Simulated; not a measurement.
**BN: band edges against volume**

How do the gap and the masses of BN follow its volume? The cell was relaxed beforehand at this level; its volume lies 1.4 % under that of the starting entry.

Main program and level: unnamed code; DFT r2SCAN, scalar-relativistic, plane waves, PAW; PAW set soft_1.

**1. The structure**

Symmetry: F-43m, No. 216, cubic system. The conventional cell has a = 3.609 Å, b = 3.609 Å, c = 3.609 Å, α = 90.00°, β = 90.00°, γ = 90.00°. Nearest to B lie 4 N at 1.56 Å. Nearest to N lie 4 B at 1.56 Å. Farther neighbours and most contacts between anions are not listed.

As a file:

```cif
data_structure
_symmetry_space_group_name_H-M 'P 1'
_symmetry_Int_Tables_number 1
_cell_length_a 2.5518
_cell_length_b 2.5518
_cell_length_c 2.5518
_cell_angle_alpha 60.000
_cell_angle_beta 60.000
_cell_angle_gamma 60.000
_cell_volume 11.75
loop_
_atom_site_label
_atom_site_type_symbol
_atom_site_fract_x
_atom_site_fract_y
_atom_site_fract_z
_atom_site_occupancy
B1 B 0.00000 0.00000 0.00000 1
N2 N 0.25000 0.25000 0.25000 1
```

**2. Tighter thresholds**

The runs that follow take small differences, which need a base closer to rest than an ordinary relaxation gives.

input.yaml

```yaml
crystal:
  lattice:
    - [0.0, 1.8043631375, 1.8043631375]
    - [1.8043631375, 0.0, 1.8043631375]
    - [1.8043631375, 1.8043631375, 0.0]
  atoms:
    - { symbol: B, position: [0.0, 0.0, 0.0] }
    - { symbol: "N", position: [0.25, 0.25, 0.25] }
kpoints:
  mp_grid: { grid: [8, 8, 8] }
hamiltonian:
  xc: r2scan
  pseudopotentials: { kind: paw, paw: { folder: soft_1 } }
scf:
  occupations: { method: fixed }
output:
  forces: true
  stress: true
  eigenvalues: true
relax:
  adjacent_minimum: "off"
  f_tol: 0.001
  max_steps: 60
  cell: { stress_tol: 0.01 }
```

The run is started by

```sh
> dft run input.yaml --threads 4 --pin off --max-ram 9216MiB --backend cpu --events-out ev --progress --plain --runs-dir out
```

Numbers of over 12 decimals in the logs are rounded to 6 here.

Log:

```text
Engine: dft, aarch64-unknown-linux-gnu
Pseudopotentials: kind: paw
Pseudopotential: B, paw, valence charge 3, recommended cutoff 500 eV (meta_gga), soft_1/B.paw
Pseudopotential: N, paw, valence charge 5, recommended cutoff 500 eV (meta_gga), soft_1/N.paw
Functional definition: r2SCAN
  parameter k0 = 0.174
  parameter k1 = 0.065
  parameter a1 = 4.9479
  exchange = r2scan_x(k0 = k0, k1 = k1, a1 = a1)
[...]
--- Relaxed structure (3 steps of the walk, 3 accepted, 1 SCFs on fresh bases) ---
  F+E_penalty+E_count = -544.00923922 eV   max|allowed force component| = 1.252e-16 eV/Å   (the final SCF, on the basis selected at the relaxed cell)
  cell:  # Å, volume = 11.7504 Å³
    - [0, 1.804433, 1.804433]
    - [1.804433, 0, 1.804433]
    - [1.804433, 1.804433, 0]
  atoms:
    - { symbol: B, position: [0, 0, 0] }
    - { symbol: N, position: [0.25, 0.25, 0.25] }
[key lines of the parts left out:]
SCF converged after 4 iterations
Free energy (F): -544.009239 eV
Fermi energy:    11.080307 eV
P = ⅓ Tr σ = 0.0004 GPa (0.004 kbar)
```

The job ended after 1.2 s (4 threads of Arm Neoverse V2, shared host; peak memory 0.29 GiB; 3.7 s of CPU time).

Little changed from the start: no atom moved by 0.005 Å and no cell edge by 0.1 %.

A gap read on the k-mesh alone can miss the band edges.

Numbers from this step:

| Property | Result |
| --- | --- |
| free energy | -544.0092 eV |
| pressure | 3.57e-4 GPa |
| energy per atom | -272.0046 eV |
| volume per atom | 5.875 Å³/atom |
| VBM k | 0, 0, 0 |
| CBM k | 0, -0.5, -0.5 |
| gap on the ground-state mesh | 4.994 eV |
| direct gap on the ground-state mesh | 9.581 eV |

**3. Cell, V/V0 = 1**

A single point: the atoms stay put, and the electrons are solved self-consistently.

The unstrained member of the series.

input.yaml, the sections that differ from step 2:

```yaml
crystal:
  lattice:
    - [0.0, 1.8044334624, 1.8044334624]
    - [1.8044334624, 0.0, 1.8044334624]
    - [1.8044334624, 1.8044334624, 0.0]
  atoms:
    - { symbol: B, position: [0.0, 0.0, 0.0] }
    - { symbol: "N", position: [0.25, 0.25, 0.25] }
scf:
  occupations: { method: gaussian, width: 0.02 }
# kpoints, hamiltonian, output: as in step 2
# relax: removed
```

Log:

```text
[...]
Crystal: 2 atoms, lattice volume = 11.750 Å³
Basis set: ecut = 500 eV, 307 PW (Γ), exchange–correlation on 80×80×80 points (64 copies of the dense FFT grid, shifted against one another)
Bands: 8, of which v1, the nominal top of the filled ones, is band 4 counted from 1 (3 counted from 0)
Symmetry: 24 space group operations
[...]
k-points: 29 of 512 (time reversal used)
[...]
Free energy (F): -544.009239 eV
[...]
Internal energy: -544.009239 eV  (E = F + TS)
E sigma→0 (E₀):  -544.009239 eV
Fermi energy:    13.577454 eV
[...]
--- Stress (GPa, compression-positive) ---
        0.000685      -0.000000      -0.000000
        0.000000       0.000685       0.000000
       -0.000000       0.000000       0.000685
  P = ⅓ Tr σ = 0.0007 GPa (0.007 kbar)
--- Band table (eV; the first three rows and the last of 29) ---
[...]
[key lines of the parts left out:]
SCF converged after 7 iterations
```

The job ended after 0.44 s (4 threads; peak memory 0.28 GiB; 1.2 s of CPU time).

The pressure is 0.00 GPa.

The run ends at a pressure of 0.00 GPa.

**4. Band edges, V/V0 = 1**

The curvature is taken from levels at small steps around each extremum, in 13 directions and at two step lengths.

input.yaml, the sections that differ from step 3:

```yaml
scf:
  occupations: { method: gaussian, width: 0.01 }
  n_extra_bands: 8
output:
  eigenvalues: true
  eigenstates:
    kpoints:
      - [0.0, -0.5, -0.5]
      - [0.0, -0.497702524, -0.497702524]
      - [0.002297476, -0.5, -0.497702524]
      - [0.002297476, -0.497702524, -0.5]
      - [0.001624561, -0.498375439, -0.496750878]
      - [-0.001624561, -0.498375439, -0.5]
      - [0.001624561, -0.496750878, -0.498375439]
      - [-0.001624561, -0.5, -0.498375439]
      [... 98 more points cut here ...]
checkpoint:
  read: start.run
  write: ck
  compress: false
  write_wavefunctions: false
  write_every: 100000
# crystal, kpoints, hamiltonian: as in step 3
```

Log:

```text
[...]
Crystal: 2 atoms, lattice volume = 11.750 Å³
Basis set: ecut = 500 eV, 307 PW (Γ), exchange–correlation on 80×80×80 points (64 copies of the dense FFT grid, shifted against one another)
Bands: 12, of which v1, the nominal top of the filled ones, is band 4 counted from 1 (3 counted from 0)
Symmetry: 24 space group operations
[...]
k-points: 29 of 512 (time reversal used)
[...]
Fermi energy:    13.577430 eV
[...]
--- Band table (eV; the first three rows and the last of 29) ---
  k-point 0: bands = [-10.2707, 11.0803, 11.0803, 11.0803, 20.6611, 20.6611, 20.6611, 22.1797, ... 4 higher]
  k-point 1: bands = [-9.8771, 9.1149, 10.6866, 10.6866, 21.0344, 21.2623, 21.2623, 23.4499, ... 4 higher]
  k-point 2: bands = [-8.7373, 5.3425, 9.9078, 9.9078, 21.4608, 22.2573, 22.2573, 25.6846, ... 4 higher]
  k-point 28: bands = [-4.2345, 3.0877, 3.8399, 4.3708, 21.4494, 25.3939, 26.5870, 26.7248, ... 4 higher]
[key lines of the parts left out:]
SCF converged after 2 iterations
Free energy (F): -544.009239 eV
```

The job ended after 0.72 s (4 threads; peak memory 0.26 GiB; 2.4 s of CPU time).

Principal masses from central differences at 0.008 and 0.03 1/Å; none where several bands meet, where no mass tensor could be fitted or where the gap at the point is too small for a parabola. Band extrema:

```tsv
band	point	k1	k2	k3	valleys in the zone	degeneracy	E - E_VBM (eV)	direct gap there (eV)	m1 (m_e)	m2 (m_e)	m3 (m_e)	DOS mass of one valley (m_e)	conductivity mass (m_e)	non-parabolicity (1/eV)
conduction	X	0	-0.5	-0.5	3	1	4.994	10.11	0.291	0.291	0.871	0.42	0.375	-
valence	Γ	0	0	0	1	3	0	9.581	-	-	-	-	-	-
```

The gap is 4.994 eV.

**5. Cell, V/V0 = 0.98**

The volume is imposed; shape and ions relax where symmetry leaves them free.

The cell differs from the one that the last finished run ended in (a 2.552 → 2.535 Å, b 2.552 → 2.535 Å, c 2.552 → 2.535 Å).

input.yaml, the sections that differ from step 4:

```yaml
crystal:
  lattice:
    - [0.0, 1.7923228058, 1.7923228058]
    - [1.7923228058, 0.0, 1.7923228058]
    - [1.7923228058, 1.7923228058, 0.0]
  atoms:
    - { symbol: B, position: [0.0, 0.0, 0.0] }
    - { symbol: "N", position: [0.25, 0.25, 0.25] }
scf:
  occupations: { method: gaussian, width: 0.02 }
output:
  forces: true
  stress: true
  eigenvalues: true
# kpoints, hamiltonian: as in step 4
# checkpoint: removed
```

Log:

```text
[...]
Crystal: 2 atoms, lattice volume = 11.515 Å³
Basis set: ecut = 500 eV, 283 PW (Γ), exchange–correlation on 80×80×80 points (64 copies of the dense FFT grid, shifted against one another)
Bands: 8, of which v1, the nominal top of the filled ones, is band 4 counted from 1 (3 counted from 0)
Symmetry: 24 space group operations
[...]
k-points: 29 of 512 (time reversal used)
[...]
Free energy (F): -544.003330 eV
[...]
Internal energy: -544.003330 eV  (E = F + TS)
E sigma→0 (E₀):  -544.003330 eV
Fermi energy:    13.918836 eV
[...]
--- Stress (GPa, compression-positive) ---
        8.195597      -0.000000       0.000000
        0.000000       8.195597       0.000000
       -0.000000       0.000000       8.195597
  P = ⅓ Tr σ = 8.1956 GPa (81.956 kbar)
--- Band table (eV; the first three rows and the last of 29) ---
[...]
[key lines of the parts left out:]
SCF converged after 7 iterations
```

It took 0.43 s on 4 threads; peak memory 0.28 GiB.

The pressure is 8.20 GPa.

The run ends at a pressure of 8.20 GPa.

**6. Band edges, V/V0 = 0.98**

input.yaml, the sections that differ from step 5:

```yaml
scf:
  occupations: { method: gaussian, width: 0.01 }
  n_extra_bands: 8
output:
  eigenvalues: true
  eigenstates:
    kpoints:
      - [0.0, 0.5, 0.5]
      - [0.0, 0.502282056, 0.502282056]
      - [0.002282056, 0.5, 0.502282056]
      - [0.002282056, 0.502282056, 0.5]
      - [0.001613657, 0.501613657, 0.503227315]
      - [-0.001613657, 0.501613657, 0.5]
      - [0.001613657, 0.503227315, 0.501613657]
      - [-0.001613657, 0.5, 0.501613657]
      [... 98 more points cut here ...]
checkpoint:
  read: start.run
  write: ck
  compress: false
  write_wavefunctions: false
  write_every: 100000
# crystal, kpoints, hamiltonian: as in step 5
```

Log:

```text
[...]
Crystal: 2 atoms, lattice volume = 11.515 Å³
Basis set: ecut = 500 eV, 283 PW (Γ), exchange–correlation on 80×80×80 points (64 copies of the dense FFT grid, shifted against one another)
Bands: 12, of which v1, the nominal top of the filled ones, is band 4 counted from 1 (3 counted from 0)
Symmetry: 24 space group operations
[...]
k-points: 29 of 512 (time reversal used)
[...]
Fermi energy:    13.918815 eV
[...]
--- Band table (eV; the first three rows and the last of 29) ---
  k-point 0: bands = [-10.1787, 11.4089, 11.4089, 11.4089, 21.0905, 21.0905, 21.0905, 22.8586, ... 4 higher]
  k-point 1: bands = [-9.7785, 9.4169, 11.0064, 11.0064, 21.5230, 21.7049, 21.7049, 24.0957, ... 4 higher]
  k-point 2: bands = [-8.6185, 5.5883, 10.2120, 10.2120, 22.0134, 22.7151, 22.7151, 26.2976, ... 4 higher]
  k-point 28: bands = [-3.9999, 3.3255, 4.0115, 4.5540, 21.8719, 25.9770, 27.0453, 27.3837, ... 4 higher]
[key lines of the parts left out:]
SCF converged after 2 iterations
Free energy (F): -544.003330 eV
```

Elapsed: 0.71 s, on 4 threads; peak memory 0.26 GiB.

Principal masses from central differences at 0.008 and 0.03 1/Å; none where several bands meet, where no mass tensor could be fitted or where the gap at the point is too small for a parabola. Band extrema:

```tsv
band	point	k1	k2	k3	valleys in the zone	degeneracy	E - E_VBM (eV)	direct gap there (eV)	m1 (m_e)	m2 (m_e)	m3 (m_e)	DOS mass of one valley (m_e)	conductivity mass (m_e)	non-parabolicity (1/eV)
conduction	X	0	0.5	0.5	3	1	5.02	10.24	0.29	0.29	0.863	0.417	0.373	-
valence	Γ	0	0	0	1	3	0	9.682	-	-	-	-	-	-
```

The gap is 5.020 eV, +26 meV against the first member of the series.

**7. Cell, V/V0 = 1.02**

The cell differs from the one that the last finished run ended in (a 2.535 → 2.569 Å, b 2.535 → 2.569 Å, c 2.535 → 2.569 Å).

input.yaml, the sections that differ from step 6:

```yaml
crystal:
  lattice:
    - [0.0, 1.8163837011, 1.8163837011]
    - [1.8163837011, 0.0, 1.8163837011]
    - [1.8163837011, 1.8163837011, 0.0]
  atoms:
    - { symbol: B, position: [0.0, 0.0, 0.0] }
    - { symbol: "N", position: [0.25, 0.25, 0.25] }
scf:
  occupations: { method: gaussian, width: 0.02 }
output:
  forces: true
  stress: true
  eigenvalues: true
# kpoints, hamiltonian: as in step 6
# checkpoint: removed
```

Log:

```text
[...]
Crystal: 2 atoms, lattice volume = 11.985 Å³
Basis set: ecut = 500 eV, 307 PW (Γ), exchange–correlation on 80×80×80 points (64 copies of the dense FFT grid, shifted against one another)
Bands: 8, of which v1, the nominal top of the filled ones, is band 4 counted from 1 (3 counted from 0)
Symmetry: 24 space group operations
[...]
k-points: 29 of 512 (time reversal used)
[...]
Free energy (F): -544.003684 eV
[...]
Internal energy: -544.003684 eV  (E = F + TS)
E sigma→0 (E₀):  -544.003684 eV
Fermi energy:    13.248084 eV
[...]
--- Stress (GPa, compression-positive) ---
       -7.464602       0.000000      -0.000000
        0.000000      -7.464602       0.000000
       -0.000000       0.000000      -7.464602
  P = ⅓ Tr σ = -7.4646 GPa (-74.646 kbar)
--- Band table (eV; the first three rows and the last of 29) ---
[...]
[key lines of the parts left out:]
SCF converged after 7 iterations
```

Wall time 0.43 s (4 threads); peak memory 0.28 GiB.

The pressure is -7.46 GPa.

The run ends at a pressure of -7.46 GPa.

**8. Band edges, V/V0 = 1.02**

input.yaml, the sections that differ from step 7:

```yaml
scf:
  occupations: { method: gaussian, width: 0.01 }
  n_extra_bands: 8
output:
  eigenvalues: true
  eigenstates:
    kpoints:
      - [0.0, 0.5, 0.5]
      - [0.0, 0.502312692, 0.502312692]
      - [0.002312692, 0.5, 0.502312692]
      - [0.002312692, 0.502312692, 0.5]
      - [0.00163532, 0.50163532, 0.50327064]
      - [-0.00163532, 0.50163532, 0.5]
      - [0.00163532, 0.50327064, 0.50163532]
      - [-0.00163532, 0.5, 0.50163532]
      [... 98 more points cut here ...]
checkpoint:
  read: start.run
  write: ck
  compress: false
  write_wavefunctions: false
  write_every: 100000
# crystal, kpoints, hamiltonian: as in step 7
```

Log:

```text
[...]
Crystal: 2 atoms, lattice volume = 11.985 Å³
Basis set: ecut = 500 eV, 307 PW (Γ), exchange–correlation on 80×80×80 points (64 copies of the dense FFT grid, shifted against one another)
Bands: 12, of which v1, the nominal top of the filled ones, is band 4 counted from 1 (3 counted from 0)
Symmetry: 24 space group operations
[...]
k-points: 29 of 512 (time reversal used)
[...]
Fermi energy:    13.248058 eV
[...]
--- Band table (eV; the first three rows and the last of 29) ---
  k-point 0: bands = [-10.3591, 10.7638, 10.7638, 10.7638, 20.2457, 20.2457, 20.2457, 21.5238, ... 4 higher]
  k-point 1: bands = [-9.9719, 8.8235, 10.3784, 10.3784, 20.5577, 20.8343, 20.8343, 22.8304, ... 4 higher]
  k-point 2: bands = [-8.8519, 5.1054, 9.6146, 9.6146, 20.9250, 21.8143, 21.8143, 25.0934, ... 4 higher]
  k-point 28: bands = [-4.4606, 2.8587, 3.6744, 4.1939, 21.0410, 24.8303, 26.0886, 26.1427, ... 4 higher]
[key lines of the parts left out:]
SCF converged after 2 iterations
Free energy (F): -544.003684 eV
```

Elapsed: 0.72 s, on 4 threads; peak memory 0.26 GiB; 2.4 s of CPU time.

Principal masses from central differences at 0.008 and 0.03 1/Å; none where several bands meet, where no mass tensor could be fitted or where the gap at the point is too small for a parabola. Band extrema:

```tsv
band	point	k1	k2	k3	valleys in the zone	degeneracy	E - E_VBM (eV)	direct gap there (eV)	m1 (m_e)	m2 (m_e)	m3 (m_e)	DOS mass of one valley (m_e)	conductivity mass (m_e)	non-parabolicity (1/eV)
conduction	X	0	0.5	0.5	3	1	4.968	9.987	0.293	0.293	0.879	0.422	0.376	-
valence	Γ	0	0	0	1	3	0	9.482	-	-	-	-	-	-
```

The gap is 4.968 eV, -26 meV against the first member of the series.

**9. Cell, V/V0 = 0.96**

The cell differs from the one that the last finished run ended in (a 2.569 → 2.517 Å, b 2.569 → 2.517 Å, c 2.569 → 2.517 Å).

input.yaml, the sections that differ from step 8:

```yaml
crystal:
  lattice:
    - [0.0, 1.7800462369, 1.7800462369]
    - [1.7800462369, 0.0, 1.7800462369]
    - [1.7800462369, 1.7800462369, 0.0]
  atoms:
    - { symbol: B, position: [0.0, 0.0, 0.0] }
    - { symbol: "N", position: [0.25, 0.25, 0.25] }
scf:
  occupations: { method: gaussian, width: 0.02 }
output:
  forces: true
  stress: true
  eigenvalues: true
# kpoints, hamiltonian: as in step 8
# checkpoint: removed
```

Log:

```text
[...]
Crystal: 2 atoms, lattice volume = 11.280 Å³
Basis set: ecut = 500 eV, 283 PW (Γ), exchange–correlation on 80×80×80 points (64 copies of the dense FFT grid, shifted against one another)
Bands: 8, of which v1, the nominal top of the filled ones, is band 4 counted from 1 (3 counted from 0)
Symmetry: 24 space group operations
[...]
k-points: 29 of 512 (time reversal used)
[...]
Free energy (F): -543.984823 eV
[...]
Internal energy: -543.984823 eV  (E = F + TS)
E sigma→0 (E₀):  -543.984823 eV
Fermi energy:    14.272780 eV
[...]
--- Stress (GPa, compression-positive) ---
       17.190979      -0.000000      -0.000000
        0.000000      17.190979       0.000000
       -0.000000       0.000000      17.190979
  P = ⅓ Tr σ = 17.1910 GPa (171.910 kbar)
--- Band table (eV; the first three rows and the last of 29) ---
[...]
[key lines of the parts left out:]
SCF converged after 7 iterations
```

Wall time 0.43 s (4 threads); peak memory 0.28 GiB; 1.2 s of CPU time.

The pressure is 17.19 GPa.

The run ends at a pressure of 17.19 GPa.

**10. Band edges, V/V0 = 0.96**

input.yaml, the sections that differ from step 9:

```yaml
scf:
  occupations: { method: gaussian, width: 0.01 }
  n_extra_bands: 8
output:
  eigenvalues: true
  eigenstates:
    kpoints:
      - [0.0, 0.5, 0.5]
      - [0.0, 0.502266425, 0.502266425]
      - [0.002266425, 0.5, 0.502266425]
      - [0.002266425, 0.502266425, 0.5]
      - [0.001602605, 0.501602605, 0.503205209]
      - [-0.001602605, 0.501602605, 0.5]
      - [0.001602605, 0.503205209, 0.501602605]
      - [-0.001602605, 0.5, 0.501602605]
      [... 98 more points cut here ...]
checkpoint:
  read: start.run
  write: ck
  compress: false
  write_wavefunctions: false
  write_every: 100000
# crystal, kpoints, hamiltonian: as in step 9
```

Log:

```text
[...]
Crystal: 2 atoms, lattice volume = 11.280 Å³
Basis set: ecut = 500 eV, 283 PW (Γ), exchange–correlation on 80×80×80 points (64 copies of the dense FFT grid, shifted against one another)
Bands: 12, of which v1, the nominal top of the filled ones, is band 4 counted from 1 (3 counted from 0)
Symmetry: 24 space group operations
[...]
k-points: 29 of 512 (time reversal used)
[...]
Fermi energy:    14.272761 eV
[...]
--- Band table (eV; the first three rows and the last of 29) ---
  k-point 0: bands = [-10.0828, 11.7501, 11.7501, 11.7501, 21.5348, 21.5348, 21.5348, 23.5617, ... 4 higher]
  k-point 1: bands = [-9.6759, 9.7303, 11.3385, 11.3385, 22.0248, 22.1628, 22.1628, 24.7685, ... 4 higher]
  k-point 2: bands = [-8.4950, 5.8435, 10.5279, 10.5279, 22.5836, 23.1888, 23.1888, 26.9334, ... 4 higher]
  k-point 28: bands = [-3.7562, 3.5728, 4.1892, 4.7439, 22.3091, 26.5808, 27.5184, 28.0663, ... 4 higher]
[key lines of the parts left out:]
SCF converged after 2 iterations
Free energy (F): -543.984823 eV
```

Elapsed: 0.7 s, on 4 threads; peak memory 0.26 GiB; 2.3 s of CPU time.

Principal masses from central differences at 0.008 and 0.03 1/Å; none where several bands meet, where no mass tensor could be fitted or where the gap at the point is too small for a parabola. Band extrema:

```tsv
band	point	k1	k2	k3	valleys in the zone	degeneracy	E - E_VBM (eV)	direct gap there (eV)	m1 (m_e)	m2 (m_e)	m3 (m_e)	DOS mass of one valley (m_e)	conductivity mass (m_e)	non-parabolicity (1/eV)
conduction	X	0	0.5	0.5	3	1	5.045	10.38	0.289	0.289	0.855	0.415	0.371	-
valence	Γ	0	0	0	1	3	0	9.785	-	-	-	-	-	-
```

The gap is 5.045 eV, +51 meV against the first member of the series.

(Continued in part 2 of 3.)

[Launcher and loader lines and one remark on files are left out of these logs.]

[Logs are printed without paths, hosts, clocks, repeated set-up lines and the standing remarks that a program may print on its own settings, such as how far it seeks lower states.]

[Hosts, paths, dates, database ids (printed as entryN), source tags and the programs' standing remarks are cut or masked in the printed files.]
